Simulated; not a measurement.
# AcCl3 (P6_3/m): V_Cl-Be_Ac, q = +1

One charge state (+1) of a complex in AcCl3 (P6_3/m), run in a cell of 48 host atoms with 1 site emptied and Be put on another atom's site.

Program: an electronic-structure code. Level of theory: plane-wave PAW DFT, PBEsol; relaxation and single points of a defect supercell at fixed charge in a uniform background. Results are calculated unless marked as measured.

## Step 1: Set-up

The cell holds 47 atoms: 11 Ac, 35 Cl and 1 Be. Its edges and angles: a = 13.170 Å, b = 13.170 Å, c = 8.994 Å, α = 90.0°, β = 90.0°, γ = 120.0°. It derives from AcCl3 (space group P6_3/m). Nearest the centre at fractional (0.464, 0.413, 0.625): Be29 at 1.50 Å, Cl20 at 2.86 Å, Cl44 at 2.86 Å, Cl8 at 2.91 Å, Cl32 at 2.91 Å, Ac27 at 3.80 Å, Ac3 at 3.80 Å, Cl38 at 3.81 Å. The cell carries charge +1.

Coordinates:

```xyz
47
Lattice="11.4055 6.5849 0.0000 -11.4055 6.5849 0.0000 0.0000 0.0000 8.9940" Properties=species:S:1:pos:R:3 pbc="T T T"
Ac   -3.8018    2.1950    3.3728
Ac    3.8018    2.1950    3.3728
Ac    0.0000    8.7799    3.3728
Ac   -7.6036    4.3900    1.1243
Ac    0.0000    4.3900    1.1243
Ac    7.6036    4.3900    1.1243
Cl   -5.6104    4.5883    3.3728
Cl    1.9933    4.5883    3.3728
Cl   -1.8085   11.1733    3.3728
Cl   -2.9770    4.0204    1.1243
Cl    4.6267    4.0204    1.1243
Cl    0.8248   10.6054    1.1243
Cl    1.8085    1.9966    1.1243
Cl   -1.9933    8.5816    1.1243
Cl    5.6104    8.5816    1.1243
Cl   -0.8248    2.5645    3.3728
Cl   -4.6267    9.1495    3.3728
Cl    2.9770    9.1495    3.3728
Cl   -8.7721    6.0170    3.3728
Cl   -1.1684    6.0170    3.3728
Cl    6.4352    6.0170    3.3728
Cl   -6.4352    7.1529    1.1243
Cl    1.1684    7.1529    1.1243
Cl    8.7721    7.1529    1.1243
Ac   -3.8018    2.1950    7.8698
Ac    3.8018    2.1950    7.8698
Ac    0.0000    8.7799    7.8698
Ac   -7.6036    4.3900    5.6213
Be    0.0000    4.3900    5.6213
Ac    7.6036    4.3900    5.6213
Cl   -5.6104    4.5883    7.8698
Cl    1.9933    4.5883    7.8698
Cl   -1.8085   11.1733    7.8698
Cl   -2.9770    4.0204    5.6213
Cl    4.6267    4.0204    5.6213
Cl    0.8248   10.6054    5.6213
Cl    1.8085    1.9966    5.6213
Cl   -1.9933    8.5816    5.6213
Cl    5.6104    8.5816    5.6213
Cl   -0.8248    2.5645    7.8698
Cl   -4.6267    9.1495    7.8698
Cl    2.9770    9.1495    7.8698
Cl   -8.7721    6.0170    7.8698
Cl   -1.1684    6.0170    7.8698
Cl    6.4352    6.0170    7.8698
Cl   -6.4352    7.1529    5.6213
Cl    8.7721    7.1529    5.6213
```

Known beforehand: the electronic dielectric constant, (3.43, 3.43, 3.72), and the static one, (7.27, 7.27, 9.66), from a response run on this crystal (DFPT, PBEsol) at that run's own cell.

The cell's shortest repeat is 9.0 Å.

The run is spin-polarised, with the moment locked to 1 μB.

## Step 2: Geometry, PBEsol

Each atom starts 0.08 Å or so off its site in a random direction: a symmetric start keeps its symmetry, and would miss off-centre moves and Jahn–Teller distortions. Forces are taken at one point at (¼, ¼, ¼). The cell holds 1 electron fewer than the neutral one, with a uniform background that keeps it neutral on the whole. The electron count is odd, so at least one spin is unpaired; this run locks the moment at 1 μB.

qp1_M1.relax/input.yaml

```yaml
crystal:
  lattice:
    - [11.40546705, 6.58494953, 0.0]
    - [-11.4054671, 6.58494944, 0.0]
    - [0.0, 0.0, 4.49702315]
  atoms:
    - { symbol: Ac, position: [0.0, 0.33333333, 0.75] }
    - { symbol: Ac, position: [0.33333333, 0.0, 0.75] }
    - { symbol: Ac, position: [0.66666667, 0.66666667, 0.75] }
    - { symbol: Ac, position: [0.0, 0.66666667, 0.25] }
    - { symbol: Ac, position: [0.33333333, 0.33333333, 0.25] }
    - { symbol: Ac, position: [0.66666667, 0.0, 0.25] }
    - { symbol: Cl, position: [0.10244526, 0.59434648, 0.75] }
    - { symbol: Cl, position: [0.43577859, 0.26101315, 0.75] }
    - { symbol: Cl, position: [0.76911192, 0.92767981, 0.75] }
    - { symbol: Cl, position: [0.17476544, 0.43577859, 0.25] }
    - { symbol: Cl, position: [0.50809878, 0.10244526, 0.25] }
    - { symbol: Cl, position: [0.84143211, 0.76911192, 0.25] }
    - { symbol: Cl, position: [0.23088808, 0.07232019, 0.25] }
    - { symbol: Cl, position: [0.56422141, 0.73898685, 0.25] }
    - { symbol: Cl, position: [0.89755474, 0.40565352, 0.25] }
    - { symbol: Cl, position: [0.15856789, 0.23088808, 0.75] }
    - { symbol: Cl, position: [0.49190122, 0.89755474, 0.75] }
    - { symbol: Cl, position: [0.82523456, 0.56422141, 0.75] }
    - { symbol: Cl, position: [0.07232019, 0.84143211, 0.75] }
    - { symbol: Cl, position: [0.40565352, 0.50809878, 0.75] }
    - { symbol: Cl, position: [0.73898685, 0.17476544, 0.75] }
    - { symbol: Cl, position: [0.26101315, 0.82523456, 0.25] }
    - { symbol: Cl, position: [0.59434648, 0.49190122, 0.25] }
    - { symbol: Cl, position: [0.92767981, 0.15856789, 0.25] }
  supercell: [1, 1, 2]
  defects: [{ vacancy: 46 }, { substitution: { at: 28, symbol: Be } }]
total_charge: 1
basis:
  ecutwfc: 420
  xc_grid: 2
hamiltonian:
  xc: pbesol
kpoints:
  mp_grid: { grid: [1, 1, 1], shift: [0.25, 0.25, 0.25] }
magnetization:
  spin_polarized: true
  initial_magnetization: 1
  spin_locking: { lock_magnetization: hard }
scf:
  occupations: { method: fixed }
  max_iter: 60
output:
  forces: true
  charged_corrections:
    epsilon: [3.43, 3.43, 3.72]
    static_epsilon: [7.27, 7.27, 9.66]
    defect_position: [0.46384, 0.412617, 0.625]
relax:
  f_tol: 0.02
  max_steps: 80
  random_displacement: { amplitude: 0.08, seed: 6679 }
checkpoint:
  write: "../qp1_M1.relax.run"
  compress: false
  write_wavefunctions: true
  write_every: 100000
```

The run is started by

```console
> dft run input.yaml --threads 4 --pin off --max-ram 7536MiB --backend cpu --events-out ev --progress --plain --runs-dir out
```

Numbers of over 12 decimals in the logs are rounded to 6 here.

What it wrote:

```text
[... repeated set-up lines and file paths are left out, and long positions are rounded to six places ...]
Warning: basis.ecutwfc = 420 eV is below the records' recommended 590 eV, and the density's cutoff is lower with it unless basis.ecutrho_ratio is high enough to keep the records' density cutoff: compare with a run at a higher cutoff
Engine: dft, aarch64-unknown-linux-gnu
Pseudopotentials: kind: paw
Pseudopotential: Ac, paw, valence charge 21, recommended cutoff 590 eV (normal), Ac.paw
Pseudopotential: Cl, paw, valence charge 7, recommended cutoff 420 eV (normal), Cl.paw
Pseudopotential: Be, paw, valence charge 2, recommended cutoff 420 eV (normal), Be.paw
Functional definition: PBEsol
  exchange = pbesol_x
  correlation = pbesol_c
Crystal: 47 atoms, lattice volume = 1350.985 Å³
Basis set: ecut = 420 eV, 26359 PW (Γ), exchange–correlation on 200×200×144 points (8 copies of the dense FFT grid, shifted against one another)
Bands: 287, of which v1, the nominal top of the filled ones, is band 239 counted from 1 (238 counted from 0)
Symmetry: 1 space group operations
k-points: 1
Non-local potential: Ac, projectors of the file, l = 0: 3, l = 1: 3, l = 2: 3, l = 3: 3
Non-local potential: Cl, projectors of the file, l = 0: 2, l = 1: 2, l = 2: 2
Non-local potential: Be, projectors of the file, l = 0: 2, l = 1: 2, l = 2: 1
PAW form: soft (Blöchl's): semilocal exchange-correlation on the pseudo side does not see the compensation charge
PAW frozen core: Ac, regenerated for the run's functional, and the local potential with it (the file was generated under x = pbe(κ = 0.804, μ = 0.219515), c = pbe(β = 0.066725))
PAW frozen core: Cl, regenerated for the run's functional, and the local potential with it (the file was generated under x = pbe(κ = 0.804, μ = 0.219515), c = pbe(β = 0.066725))
PAW frozen core: Be, regenerated for the run's functional, and the local potential with it (the file was generated under x = pbe(κ = 0.804, μ = 0.219515), c = pbe(β = 0.066725))
PAW one-centre angular grid: Ac, 590 points (default); XC on 64 Gauss nodes
PAW one-centre angular grid: Cl, 110 points (default); XC on 64 Gauss nodes
PAW one-centre angular grid: Be, 110 points (default); XC on 64 Gauss nodes
Initial density: superposition of atomic densities (chi_scale 0.1, normalization cell, long waves kept (reshape's long-wave potential 0.41 eV rms))
Starting moments: Σ|m| = 1 μB on 47 of 47 sites
Initial wavefunctions: pseudopotential atomic-orbital guess
Functional: x = pbesol(κ = 0.804, μ = 0.123457), c = pbesol(β = 0.046)
SCF iter   1: F=—  HF=-211840.302887 eV  |F-HF|=—  |Δ(HF+E_count)|=         —  Δρ=4.26e-2 (↑4.21e-2 ↓4.26e-2)  dr2=3.12e2  dr2_m=6.93e-2  M=1.000 μB ∫|m|=1.033 μB  β_m=0.30  ethr=3.10e-3  ⟨swp⟩=17.0  Hψ=3424  notcnv=0  defer=95
preconditioner: auto → Resta (q_TF=auto, 2.294 Å⁻¹)  ε∞=4.2  [insulator: Δε(μ)=0.002 eV  Ē_g=10.495 eV  n_scr=258 (ndim 8)  ℏωp=18.8 eV  f_vac=0.097  ε∞_Penn≈4.2  vacuum switching on, ρ_ref=8.0e-3 e/Å³]
spin=Collinear: Resta preconditioning applied to the charge; magnetization (m = ρ↑ − ρ↓) channel mixes plain (no charge-response kernel on spin).
SCF iter   2: F=—  HF=-211786.976184 eV  |F-HF|=—  |Δ(HF+E_count)|=    5.33e1  Δρ=1.80e-2 (↑1.59e-2 ↓1.80e-2)  dr2=5.02e1  dr2_m=1.53e-1  M=1.000 μB ∫|m|=1.048 μB  β_m=0.38  ethr=3.10e-3  ⟨swp⟩=9.0  Hψ=2369  notcnv=0  defer=93
SCF iter   3: F=—  HF=-211774.554194 eV  |F-HF|=—  |Δ(HF+E_count)|=    1.24e1  Δρ=1.14e-2 (↑7.80e-3 ↓1.14e-2)  dr2=1.23e1  dr2_m=1.80e-1  M=1.000 μB ∫|m|=1.093 μB  β_m=0.40  ethr=3.10e-3  ⟨swp⟩=5.0  Hψ=1602  notcnv=0  defer=93
SCF iter   4: F=—  HF=-211772.278541 eV  |F-HF|=—  |Δ(HF+E_count)|=    2.28e0  Δρ=6.30e-3 (↑4.82e-3 ↓6.30e-3)  dr2=3.26e0  dr2_m=5.31e-2  M=1.000 μB ∫|m|=1.114 μB  β_m=0.59  ethr=2.58e-3  ⟨swp⟩=4.0  Hψ=615  notcnv=0  defer=93
SCF iter   5: F=—  HF=-211772.450996 eV  |F-HF|=—  |Δ(HF+E_count)|=   1.72e-1  Δρ=7.00e-3 (↑2.04e-3 ↓7.00e-3)  dr2=2.18e0  dr2_m=1.21e-1  M=1.000 μB ∫|m|=1.123 μB  β_m=0.55  ethr=6.83e-4  ⟨swp⟩=5.0  Hψ=1514  notcnv=0  defer=93
SCF iter   6: F=—  HF=-211772.476670 eV  |F-HF|=—  |Δ(HF+E_count)|=   2.57e-2  Δρ=4.39e-3 (↑1.26e-3 ↓4.39e-3)  dr2=9.34e-1  dr2_m=5.47e-2  M=1.000 μB ∫|m|=1.102 μB  β_m=0.63  ethr=4.58e-4  ⟨swp⟩=3.5  Hψ=901  notcnv=0  defer=93
SCF iter   7: F=—  HF=-211772.519773 eV  |F-HF|=—  |Δ(HF+E_count)|=   4.31e-2  Δρ=3.64e-3 (↑1.06e-3 ↓3.64e-3)  dr2=5.38e-1  dr2_m=3.46e-2  M=1.000 μB ∫|m|=1.089 μB  β_m=0.53  ethr=1.96e-4  ⟨swp⟩=2.5  Hψ=617  notcnv=0  defer=93
SCF iter   8: F=—  HF=-211772.589381 eV  |F-HF|=—  |Δ(HF+E_count)|=   6.96e-2  Δρ=2.54e-3 (↑5.91e-4 ↓2.54e-3)  dr2=2.48e-1  dr2_m=1.85e-2  M=1.000 μB ∫|m|=1.075 μB  β_m=0.52  ethr=1.13e-4  ⟨swp⟩=2.5  Hψ=490  notcnv=0  defer=93
SCF iter   9: F=—  HF=-211772.631680 eV  |F-HF|=—  |Δ(HF+E_count)|=   4.23e-2  Δρ=2.19e-3 (↑3.96e-4 ↓2.19e-3)  dr2=1.69e-1  dr2_m=1.46e-2  M=1.000 μB ∫|m|=1.079 μB  β_m=0.56  ethr=5.20e-5  ⟨swp⟩=3.0  Hψ=490  notcnv=0  defer=93
SCF iter  10: F=—  HF=-211772.646202 eV  |F-HF|=—  |Δ(HF+E_count)|=   1.45e-2  Δρ=9.60e-4 (↑2.80e-4 ↓9.60e-4)  dr2=3.86e-2  dr2_m=2.41e-3  M=1.000 μB ∫|m|=1.076 μB  β_m=0.53  ethr=3.54e-5  ⟨swp⟩=3.0  Hψ=490  notcnv=0  defer=93
SCF iter  11: F=—  HF=-211772.666857 eV  |F-HF|=—  |Δ(HF+E_count)|=   2.07e-2  Δρ=1.58e-3 (↑1.46e-4 ↓1.58e-3)  dr2=9.54e-2  dr2_m=7.64e-3  M=1.000 μB ∫|m|=1.075 μB  β_m=0.45  ethr=8.09e-6  ⟨swp⟩=4.0  Hψ=633  notcnv=0  defer=93  recentre
SCF iter  12: F=—  HF=-211772.662120 eV  |F-HF|=—  |Δ(HF+E_count)|=   4.74e-3  Δρ=1.07e-3 (↑1.81e-4 ↓1.07e-3)  dr2=4.40e-2  dr2_m=3.32e-3  M=1.000 μB ∫|m|=1.076 μB  β_m=0.39  ethr=8.09e-6  ⟨swp⟩=2.0  Hψ=487  notcnv=0  defer=93
SCF iter  13: F=—  HF=-211772.679869 eV  |F-HF|=—  |Δ(HF+E_count)|=   1.77e-2  Δρ=6.61e-4 (↑6.82e-5 ↓6.61e-4)  dr2=1.60e-2  dr2_m=1.33e-3  M=1.000 μB ∫|m|=1.077 μB  β_m=0.45  ethr=8.09e-6  ⟨swp⟩=3.5  Hψ=492  notcnv=0  defer=93
SCF iter  14: F=—  HF=-211772.686471 eV  |F-HF|=—  |Δ(HF+E_count)|=   6.60e-3  Δρ=9.17e-5 (↑2.40e-5 ↓9.17e-5)  dr2=1.97e-4  dr2_m=2.69e-5  M=1.000 μB ∫|m|=1.077 μB  β_m=0.55  ethr=3.35e-6  ⟨swp⟩=3.0  Hψ=490  notcnv=0  defer=93
SCF iter  15: F=—  HF=-211772.687840 eV  |F-HF|=—  |Δ(HF+E_count)|=   1.37e-3  Δρ=9.32e-5 (↑1.35e-5 ↓9.32e-5)  dr2=2.94e-4  dr2_m=2.79e-5  M=1.000 μB ∫|m|=1.076 μB  β_m=0.55  ethr=4.12e-8  ⟨swp⟩=2.0  Hψ=785  notcnv=0  defer=93
SCF iter  16: F=—  HF=-211772.688312 eV  |F-HF|=—  |Δ(HF+E_count)|=   4.72e-4  Δρ=3.73e-5 (↑6.33e-6 ↓3.73e-5)  dr2=4.54e-5  dr2_m=4.58e-6  M=1.000 μB ∫|m|=1.077 μB  β_m=0.63  ethr=4.12e-8  ⟨swp⟩=1.5  Hψ=486  notcnv=0  defer=93
[...]
relax step  22: F+E_penalty+E_count = -211777.41723252 eV  Δ(F+E_penalty+E_count) = -2.331e-2 eV  max|allowed force component| = 6.471e-2 eV/Å  Δτ_max = 0.1923 Å  (7 SCF iters, dr2 threshold 2.11e-5 eV, accepted)
relax step  23: F+E_penalty+E_count = -211777.41597017 eV  Δ(F+E_penalty+E_count) = +1.262e-3 eV  max|allowed force component| = 1.247e-1 eV/Å  Δτ_max = 0.0486 Å  (7 SCF iters, dr2 threshold 8.31e-7 eV, rejected (line search))
relax step  24: F+E_penalty+E_count = -211777.42058802 eV  Δ(F+E_penalty+E_count) = -3.355e-3 eV  max|allowed force component| = 4.928e-2 eV/Å  Δτ_max = 0.0233 Å  (8 SCF iters, accepted)
relax step  25: F+E_penalty+E_count = -211777.42039247 eV  Δ(F+E_penalty+E_count) = +1.955e-4 eV  max|allowed force component| = 4.800e-2 eV/Å  Δτ_max = 0.0468 Å  (7 SCF iters, dr2 threshold 4.82e-7 eV, rejected (line search))
SCF iter   1: F=—  HF=-211777.421835 eV  |F-HF|=—  |Δ(HF+E_count)|=         —  Δρ=5.21e-4 (↑2.42e-4 ↓5.21e-4)  dr2=5.97e-3  dr2_m=8.63e-4  M=1.000 μB ∫|m|=1.072 μB  β_m=0.30  ethr=1.46e-5  ⟨swp⟩=6.0  Hψ=1351  notcnv=0  defer=93
SCF iter   2: F=—  HF=-211777.420658 eV  |F-HF|=—  |Δ(HF+E_count)|=   1.18e-3  Δρ=3.63e-4 (↑1.61e-4 ↓3.63e-4)  dr2=1.94e-3  dr2_m=4.86e-4  M=1.000 μB ∫|m|=1.072 μB  β_m=0.52  ethr=1.25e-6  ⟨swp⟩=2.0  Hψ=883  notcnv=0  defer=93
SCF iter   3: F=—  HF=-211777.421046 eV  |F-HF|=—  |Δ(HF+E_count)|=   3.88e-4  Δρ=9.71e-5 (↑5.43e-5 ↓9.71e-5)  dr2=8.10e-5  dr2_m=4.87e-5  M=1.000 μB ∫|m|=1.072 μB  β_m=0.60  ethr=4.06e-7  ⟨swp⟩=2.0  Hψ=966  notcnv=0  defer=93
SCF iter   4: F=—  HF=-211777.421514 eV  |F-HF|=—  |Δ(HF+E_count)|=   4.68e-4  Δρ=2.69e-5 (↑1.88e-5 ↓2.69e-5)  dr2=1.15e-5  dr2_m=4.52e-6  M=1.000 μB ∫|m|=1.072 μB  β_m=0.65  ethr=1.70e-8  ⟨swp⟩=2.5  Hψ=966  notcnv=0  defer=89
SCF iter   5: F=—  HF=-211777.421659 eV  |F-HF|=—  |Δ(HF+E_count)|=   1.45e-4  Δρ=5.77e-6 (↑5.77e-6 ↓4.48e-6)  dr2=7.70e-7  dr2_m=1.03e-7  M=1.000 μB ∫|m|=1.072 μB  β_m=0.74  ethr=2.41e-9  ⟨swp⟩=2.5  Hψ=827  notcnv=0  defer=89
iter 6 did not close the SCF: its close was put off for a magnetic moment that had not settled (scf_convergence_deferred on its scf_iter line)
SCF iter   6: F=-211777.421678 eV  HF=-211777.421675 eV  |F-HF|=2.53e-6  |Δ(HF+E_count)|=   1.63e-5  Δρ=1.34e-6 (↑1.21e-6 ↓1.34e-6)  dr2=7.77e-8  dr2_m=3.48e-9  M=1.000 μB ∫|m|=1.072 μB  β_m=0.77  ethr=2.10e-11  ⟨swp⟩=4.5  Hψ=1911  notcnv=0
SCF iter   7: F=-211777.421678 eV  HF=-211777.421678 eV  |F-HF|=1.89e-7  |Δ(HF+E_count)|=   2.37e-6  Δρ=3.92e-7 (↑3.70e-7 ↓3.92e-7)  dr2=7.34e-9  dr2_m=4.29e-10  M=1.000 μB ∫|m|=1.072 μB  ethr=1.63e-11  ⟨swp⟩=1.0  Hψ=1547  notcnv=0
SCF 26 converged in 7 iterations: F = -211777.421678 eV  dr2 = 7.34e-9
relax step  26: F+E_penalty+E_count = -211777.42167781 eV  Δ(F+E_penalty+E_count) = -1.090e-3 eV  max|allowed force component| = 1.535e-2 eV/Å  Δτ_max = 0.0232 Å  (7 SCF iters, accepted)
NSCF: frozen V_eff on 1 k-points
the band table was solved once a step of the walk had ended and its energy, with any forces and stress, was formed, with the checks that follow a solve (3055 applications of the Hamiltonian). They found nothing against the state; [...]
SCF converged after 7 iterations
Stability checked in part: among states of this total moment the steps that led to this state did not find it unstable. No probe was made; neither looks for a lower state of another moment (fixed_total_moment; see scf.lower_state_search)
Magnetization: 1.0000 μB (239.0000 up, 238.0000 down)
Absolute magnetization: 1.0711 μB (∫|ρ↑−ρ↓|, with the PAW one-centre terms)
Spin contamination: 0.0017 ħ² per cell (⟨S²⟩ above its minimum at these occupations)
Per-site moments (μB) at R_I (Å): [(9.030906195281432e-5, 1.196888), (0.000386935, 1.190902), (5.5432673837538414e-5, 1.179131), [... 44 left out ...]
Free energy (F): -211777.421678 eV
Harris-Foulkes:  -211777.421678 eV  (|F-HF|=1.89e-7)
Internal energy: -211777.421678 eV  (E = F + TS)
E sigma→0 (E₀):  -211777.421678 eV
Fermi energy:    4.572631 (↑ 4.571320, ↓ 4.572631) eV
--- Per-component energies (eV) ---
  E_band       = -8632.104808
  E_kinetic    = 10017.148345
  E_local      = -57704.893516  (includes V_loc(G=0)·N_el)
  E_nonlocal   = 7998.289287
  E_hartree    = 21250.046232
  E_xc         = -10480.977727
  E_vxc        = -6731.510274  (∫ρ·V_xc dr)
  E_paw        = -148784.500338  (= ΣΔE_a)
  E_vpaw       = -4712.045848  (= ΣTr[D̂ρ^β])
  E_aug_tail   = 0.813433  (compensation charges beyond the density's cutoff)
  E_ewald      = -34078.717947
  E_core_change = 5.370553  (= ΣΔE_core)
  E_smearing   = -0.000000  (= −TS)
  E_closure    = 0.000000  (closes the sum)
  E_deformation_potential = 12.698514  (in the stress; not in F)
  Σ components = -211777.421678   (vs F -211777.421678, Δ=0.00e0)
--- Forces (eV/Å), atoms counted from 1 ---
  atom   1  Ac     0.00258567     0.00037860     0.01535183
  atom   2  Ac     0.00045842    -0.00015006    -0.01232391
  atom   3  Ac    -0.00006684    -0.00199825     0.00832347
  [... 4 atoms left out ...]
  atom   8  Cl     0.00065465     0.00140422     0.00222893
  [... 11 atoms left out ...]
  atom  20  Cl     0.00038390     0.00124490    -0.00123032
  [... 6 atoms left out ...]
  atom  27  Ac     0.00243826     0.00373300    -0.01035455
  [... 1 atom left out ...]
  atom  29  Be     0.00732483    -0.00107424     0.01207349
  [... 2 atoms left out ...]
  atom  32  Cl    -0.00451664    -0.00558104    -0.00053798
  [... 1 atom left out ...]
  atom  34  Cl     0.00437064     0.00607297    -0.00117548
  [... 2 atoms left out ...]
  atom  37  Cl    -0.00509666    -0.00003407    -0.00101292
  atom  38  Cl    -0.00124183    -0.00028472     0.00098053
  [... 5 atoms left out ...]
  atom  44  Cl    -0.00340427     0.00740751    -0.00565551
  [... 3 atoms left out ...]
  max |Σ_I F_I| component: 2.33e-5 eV/Å
--- Charged-cell corrections in eV (Makov–Payne, q = +1.000 e, ε = [7.270, 7.270, 9.660]) ---
  F (periodic)     = -211777.421678  (uncorrected; the corrections below are reported, never added to it)
  E_corr1          = +0.217000  (monopole, q²α_M/2ε̄L, of the cell on which ε is isotropic)
  F Makov-Payne    = -211777.204678  (F + E_corr1; no measured alignment; for a localised charge, not one spread in a band: unchecked)
  no potential alignment in this run, which stands beside a crystal: run the host's input off dft write-host-input, and read the two finished runs by dft place-levels (neither reads a slab, a wire or a sheet, whose cell leaves a vacuum)
--- Band table (eV) ---
  k-point 0 ↑: bands = ["-67.7714", "-67.7678", "-67.7615", "-67.7502", [... 279 left out ...] "11.1765", "11.1976", "11.2388", "11.2595"]
  k-point 0 ↓: bands = ["-67.7717", "-67.7681", "-67.7618", "-67.7505", [... 279 left out ...] "11.1805", "11.2017", "11.2435", "11.2645"]
--- Relaxed structure (26 steps of the walk, 22 accepted, 0 SCFs on fresh bases) ---
  F+E_penalty+E_count = -211777.42167781 eV   max|allowed force component| = 1.535e-2 eV/Å
  atoms:
    - { symbol: Ac, position: [-0.000299, 0.340752, 0.378104] }
    - { symbol: Ac, position: [0.336110, 0.005212, 0.368628] }
    - { symbol: Ac, position: [0.668695, 0.677614, 0.367269] }
    [... 4 atoms left out ...]
    - { symbol: Cl, position: [0.444262, 0.257452, 0.374004] }
    [... 11 atoms left out ...]
    - { symbol: Cl, position: [0.423471, 0.511134, 0.380696] }
    [... 6 atoms left out ...]
    - { symbol: Ac, position: [0.678406, 0.680832, 0.883550] }
    [... 1 atom left out ...]
    - { symbol: Be, position: [0.179680, 0.192697, 0.624265] }
    [... 2 atoms left out ...]
    - { symbol: Cl, position: [0.467092, 0.272886, 0.904945] }
    [... 1 atom left out ...]
    - { symbol: Cl, position: [0.162048, 0.447125, 0.623725] }
    [... 2 atoms left out ...]
    - { symbol: Cl, position: [0.224690, 0.071466, 0.626754] }
    - { symbol: Cl, position: [0.563918, 0.732572, 0.632850] }
    [... 5 atoms left out ...]
    - { symbol: Cl, position: [0.445417, 0.459401, 0.828523] }
    [... 3 atoms left out ...]
```

It took 18 min on 4 threads of Arm Neoverse V2, shared host; peak memory 5 GiB.

Relaxation path (22 of 26):

| step | energy less that of the first step (eV) | largest force component (eV/Å) |
| --- | --- | --- |
| 1 | 0.0000 | 1.1182 |
| 2 | -1.3980 | 0.9226 |
| 3 | -2.0709 | 1.1618 |
| 5 | -2.9033 | 1.3650 |
| 6 | -3.2646 | 1.2533 |
| 7 | -3.6504 | 1.1563 |
| 8 | -4.0162 | 0.7653 |
| 9 | -4.3568 | 0.4986 |
| 11 | -4.6420 | 0.1344 |
| 12 | -4.6541 | 0.1043 |
| 13 | -4.6594 | 0.0619 |
| 14 | -4.6593 | 0.0429 |
| 15 | -4.6594 | 0.0619 |
| 16 | -4.6592 | 0.0430 |
| 18 | -4.6651 | 0.0310 |
| 19 | -4.6691 | 0.0474 |
| 20 | -4.6851 | 0.0902 |
| 21 | -4.7055 | 0.1453 |
| 22 | -4.7288 | 0.0647 |
| 24 | -4.7322 | 0.0493 |
| 25 | -4.7320 | 0.0480 |
| 26 | -4.7333 | 0.0154 |

Relaxation steps 14, 16, 23, 25 were tried and not accepted.

The atoms that moved most (Å, from the sites as typed, ahead of the random displacement, the mean shift of all atoms taken out):

| atom | dx | dy | dz | length |
| --- | --- | --- | --- | --- |
| Be29 | -0.145 | -1.935 | 0.003 | 1.940 |
| Cl44 | 1.012 | -0.056 | -0.408 | 1.093 |
| Cl32 | 0.225 | 0.288 | 0.279 | 0.460 |
| Cl40 | 0.019 | 0.006 | -0.427 | 0.427 |
| Cl16 | 0.027 | 0.019 | 0.417 | 0.418 |
| Ac5 | 0.177 | 0.210 | 0.205 | 0.343 |
| Cl34 | -0.271 | -0.006 | -0.002 | 0.271 |
| Cl10 | 0.254 | -0.058 | -0.028 | 0.262 |

The largest force component ends at 0.0154 eV/Å, within the tolerance of 0.02 eV/Å. The energy fell by 4.73 eV, counted from the randomly displaced start.

Neighbours of the ideal centre at the end:

| atom | distance (Å) |
| --- | --- |
| Cl44 | 1.985 |
| Cl20 | 2.736 |
| Cl8 | 2.968 |
| Cl32 | 3.132 |
| Be29 | 3.399 |
| Cl38 | 3.734 |
| Ac3 | 3.926 |
| Cl40 | 3.936 |
| Cl16 | 3.936 |
| Ac27 | 3.986 |
| Cl37 | 3.994 |

[end of part 1 of 2]

[Logs are printed without paths, hosts, clocks, repeated set-up lines and the standing remarks that a program may print on its own settings, such as how far it seeks lower states.]

[Hosts, paths, dates, database ids (printed as entryN), source tags and the programs' standing remarks are cut or masked in the printed files.]

[A defect's name tells the site on which it was built; relaxed atoms can leave that site.]

[For some hosts the program warned that the k-mesh of the response run may be too coarse for force constants and the static dielectric constant; such warnings are not shown here.]
